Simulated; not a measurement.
Consider TaS2 (P-3m1).

The structure is trigonal, space group P-3m1 (No. 164). The conventional cell has a = 3.350 Å, b = 3.350 Å, c = 5.860 Å, α = 90.00°, β = 90.00°, γ = 120.00°. Ta has 6 S at 2.43 Å nearest. Nearest to S lie 3 Ta at 2.43 Å. Farther neighbours and most contacts between anions are not listed.

```xyz
3
Lattice="2.3688 -2.3688 0.0000 -2.3688 0.0000 -2.3688 3.3833 3.3833 -3.3833" Properties=species:S:1:pos:R:3 pbc="T T T"
Ta    0.0000    0.0000    0.0000
S     0.0562    0.0562   -2.4250
S     3.3271    0.9582   -3.3271
```

The cell and positions come from the Crystallography Open Database and are kept as given unless a step says otherwise. The program's search for lower electronic states was switched off, so nothing shows that the state found is the lowest. Spin-orbit coupling is left out unless a run names it. PAW set soft_2, made with PBE.

A constrained-RPA run (non-magnetic LDA; Ta t2g, bands v1 to c2, 6×6×4 mesh, medium accuracy) builds 3 functions on bands 4.2 eV wide, with 1.0 electrons in the window. The bare on-site interaction is 8.5 eV and the bare J 0.28 eV.

Question: Estimate U, U′ and J.

On the Ta t2g shell, U = 1.52 eV (18 % of the bare value), U′ = 1.10 eV, J = 0.19 eV.

The parent state is non-magnetic and the interaction static (zero frequency); U depends on the window and the orbitals, so it belongs to this model alone. Spin-orbit coupling, which is strong for atoms this heavy, is left out.

Run time: 95 s on 4 threads of Arm Neoverse V1, shared host (SCF and constrained RPA, LDA, TaS2, 3 atoms, k-mesh 12×12×4, cutoff 420 eV, screening k-mesh 6×6×4).

[Paths, hosts, dates, memory and timing lines, banners, echoed tables and standing remarks are left out of the program output.]

[Logs are printed without paths, hosts, clocks, repeated set-up lines and the standing remarks that a program may print on its own settings, such as how far it seeks lower states.]

[Runs of the session that timed out or met a known fault of the program may be left out.]

[Hosts, paths, dates, database ids (printed as entryN), source tags and the programs' standing remarks are cut or masked in the printed files.]
